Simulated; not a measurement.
# Ionisation potential and electron affinity of P (layers cut from the bulk crystal), part 2 of 2

Aim: where the band edges of P (layers cut from the bulk crystal) lie below the vacuum, level by level.

Density functionals and G0W0, plane waves, PAW, Coulomb interaction cut off across the vacuum. Known limits of the many-body steps: not at the basis limit; coarse mesh for a sheet.

So far. Step 6 (G0W0@PBE, 117 bands, 6×8×1 mesh): The gap on the mesh goes from 0.74 eV to 1.43 eV, a correction of +0.69 eV, though a band edge has moved to another state. The program marks an edge row as in doubt. Step 7 (G0W0@PBE, 312 bands, 6×8×1 mesh): Against the run with 6×8×1 mesh, 107 empty bands, screening to 24 eV, the gap moves by −0.03 eV.

### 8. G0W0@PBE, 661 bands, 6×8×1 mesh

Level of this step: G0W0 on PBE, plane waves, PAW.

input.yaml

```yaml
crystal:
  lattice:
    - [4.4396593299, 0.0, 0.0]
    - [0.0, 3.2973472277, 0.0]
    - [0.0, 0.0, 27.4]
  atoms:
    - { symbol: P, position: [0.4175149717, 0.3983795, 0.4612761587] }
    - { symbol: P, position: [0.0824850283, 0.8983795, 0.4612761587] }
    - { symbol: P, position: [0.9175149717, 0.8983795, 0.5387238413] }
    - { symbol: P, position: [0.5824850283, 0.3983795, 0.5387238413] }
  periodic: [true, true, false]
kpoints:
  mp_grid: { grid: [6, 8, 1] }
hamiltonian:
  xc: pbe
  pseudopotentials: { kind: paw, paw: { folder: "./paw" } }
scf:
  occupations: { method: fixed }
  convergence: { dr2_threshold: 1.0e-10 }
gw:
  n_empty_bands: 651
  ecut_chi: 80.0
  qp_bands: [v2, c2]
  qp_kpoints: band_edges
  screening: { model: contour_deformation }
```

Started as:

```
$ dft run input.yaml --threads 3 --pin off --max-ram 92160MiB --backend cuda --events-out ev --progress --plain --runs-dir out --devices 1 --max-vram 13GiB
```

Numbers of over 12 decimals in the logs are rounded to 6 here.

The log of the run:

```text
GPUs: using 1 of 1 available (devices: 1).
[...]
GPU FFT provider: cuFFT
GPU libraries: cuBLAS 13.8.2, cuFFT 12.4.0, cuSOLVER 12.3.4
Crystal: 4 atoms, lattice volume = 401.111 Å³
Basis set: ecut = 420 eV, 7891 PW (Γ)
Bands: 14, of which v1, the nominal top of the filled ones, is band 10 counted from 1 (9 counted from 0)
Symmetry: 8 space group operations
[...]
k-points: 20 of 48
[...]
1    12     -2.4106    -8.6782    -4.2616   -13.4397  0.6772    -1.8696    -1.9106  root
[...]
19     9     -6.2207   -15.4932     1.7666   -13.2443  0.6682    -6.7388    -6.7030  root
    19    10     -6.2207   -15.4932     1.7666   -13.2443  0.6682    -6.7388    -6.7030  root
    19    11     -2.5186    -7.4329    -3.9814   -11.8556  0.6893    -2.0491    -2.0773  root
    19    12     -2.5186    -7.4329    -3.9814   -11.8556  0.6893    -2.0491    -2.0773  root
[key lines of the parts left out:]
SCF converged after 10 iterations
Free energy (F): -3022.627271 eV
Fermi energy:    -4.918342 eV
```

It took 83 s on 1 × NVIDIA H100 80GB HBM3 (shared by 6 runs) with 3 threads of AMD EPYC 7R13 (Zen 3), shared host; peak memory 4.1 GiB; 1.9 min of CPU time.

Numbers from this step:

| Quantity | Value |
| --- | --- |
| bands summed | 661 |
| plane waves in the screening matrix | 653 |
| G0W0 gap on the mesh | 1.513 eV |
| k of the valence top | 0, 0, 0 |
| k of the conduction bottom | 0, 0, 0 |
| starting gap on the mesh | 0.7373 eV |
| least direct G0W0 gap on the computed points | 1.513 eV |

Against the run with 6×8×1 mesh, 302 empty bands, screening to 48 eV, the gap moves by +0.11 eV.

### 9. G0W0@PBE, 1207 bands, 6×8×1 mesh

input.yaml: that of step 8 with these lines changed.

```diff
@@ -18,6 +18,5 @@
   occupations: { method: fixed }
-  convergence: { dr2_threshold: 1.0e-10 }
 gw:
-  n_empty_bands: 651
-  ecut_chi: 80.0
+  n_empty_bands: 1197
+  ecut_chi: 120.0
   qp_bands: [v2, c2]
```

The log of the run:

```text
GPUs: using 1 of 1 available (devices: 1).
[...]
GPU FFT provider: cuFFT
GPU libraries: cuBLAS 13.8.2, cuFFT 12.4.0, cuSOLVER 12.3.4
Crystal: 4 atoms, lattice volume = 401.111 Å³
Basis set: ecut = 420 eV, 7891 PW (Γ)
Bands: 14, of which v1, the nominal top of the filled ones, is band 10 counted from 1 (9 counted from 0)
Symmetry: 8 space group operations
[...]
k-points: 20 of 48
[...]
2    10     -5.3911   -15.6273     1.0995   -13.9792  0.6790    -5.9916    -5.9398  root
[...]
19     9     -6.2208   -15.4932     1.6591   -13.2444  0.6666    -6.8798    -6.8104  root
    19    10     -6.2208   -15.4932     1.6591   -13.2444  0.6666    -6.8798    -6.8104  root
    19    11     -2.5187    -7.4330    -4.0756   -11.8557  0.6883    -2.1565    -2.1717  root
    19    12     -2.5187    -7.4330    -4.0756   -11.8557  0.6883    -2.1565    -2.1717  root
[key lines of the parts left out:]
SCF converged after 8 iterations
Free energy (F): -3022.627271 eV
Fermi energy:    -4.918499 eV
```

Run time: 2.2 min. Hardware: 1 × NVIDIA H100 80GB HBM3 (shared by 6 runs) with 3 threads; peak memory 8.2 GiB; 2.5 min of CPU time.

Numbers from this step:

```
bands summed                                 : 1207
plane waves in the screening matrix          : 1143
G0W0 gap on the mesh                         : 1.554 eV
k of the valence top                         : 0, 0, 0
k of the conduction bottom                   : 0, 0, 0
starting gap on the mesh                     : 0.7373 eV
least direct G0W0 gap on the computed points : 1.554 eV
```

Against the run with 6×8×1 mesh, 651 empty bands, screening to 80 eV, the gap moves by +0.04 eV.

### 10. Edges on one scale

Energies in eV below the vacuum level of the top face. Times are wall times on 1 × NVIDIA H100 80GB HBM3 (shared by 6 runs) with 3 threads of AMD EPYC 7R13 (Zen 3), shared host. The host was busy with other work, so they are no guide to cost.

| level | mesh | ionisation potential | electron affinity | difference | time |
| --- | --- | --- | --- | --- | --- |
| PBE | 4×6×1 | 4.91 | 4.17 | 0.73 | 18 s |
| r2SCAN | 6×8×1 | 5.09 | 4.19 | 0.90 | 18 s |
| HSE06 | 4×6×1 | 5.35 | 3.94 | 1.41 | 39 s |
| PBE0 | 4×6×1 | 5.70 | 3.60 | 2.10 | 36 s |
| G0W0@PBE, 117 bands | 6×8×1 | 4.78 | 3.35 | 1.43 | 30 s |
| G0W0@PBE, 312 bands | 6×8×1 | 5.09 | 3.69 | 1.40 | 36 s |
| G0W0@PBE, 661 bands | 6×8×1 | 5.32 | 3.81 | 1.51 | 83 s |
| G0W0@PBE, 1207 bands | 6×8×1 | 5.45 | 3.90 | 1.55 | 2.2 min |

### 11. Outcome

```
PBE                                            : IP 4.91 eV, EA 4.17 eV
r2SCAN                                         : IP 5.09 eV, EA 4.19 eV
HSE06                                          : IP 5.35 eV, EA 3.94 eV
PBE0                                           : IP 5.70 eV, EA 3.60 eV
G0W0@PBE, 1207 bands (short of the band limit) : IP 5.45 eV, EA 3.90 eV
estimated G0W0 limit                           : IP 5.61 eV, EA 4.01 eV
known limits                                   : not at the basis limit; coarse mesh for a sheet
```

From 117 to 1207 bands the ionisation potential grows by +0.68 eV while the gap changes by +0.12 eV. A line in one over the bands estimates limits of 5.61 eV and 4.01 eV; the pair below gives 5.54 eV for the first, so the estimate is still climbing and is likely low. Against PBE, G0W0 at that limit moves the valence edge by −0.70 eV and the conduction edge by +0.17 eV. Absolute G0W0 levels, the valence edge above all, usually converge more slowly with bands than the gap, and all values hold for this one mesh. The mesh in the plane is coarse for a sheet; gap and any exciton binding can still move on denser ones. The program marks a band-edge row as in doubt, so the gap is less sure than its digits.

[Paths, hosts, dates, memory and timing lines, banners, echoed tables and standing remarks are left out of the program output.]

[Logs are printed without paths, hosts, clocks, repeated set-up lines and the standing remarks that a program may print on its own settings, such as how far it seeks lower states.]

[Runs of the session that timed out or met a known fault of the program may be left out.]

[Cells called generated may have been cut or substituted from an entry of the Crystallography Open Database or the Materials Project.]

[Hosts, paths, dates, database ids (printed as entryN), source tags and the programs' standing remarks are cut or masked in the printed files.]
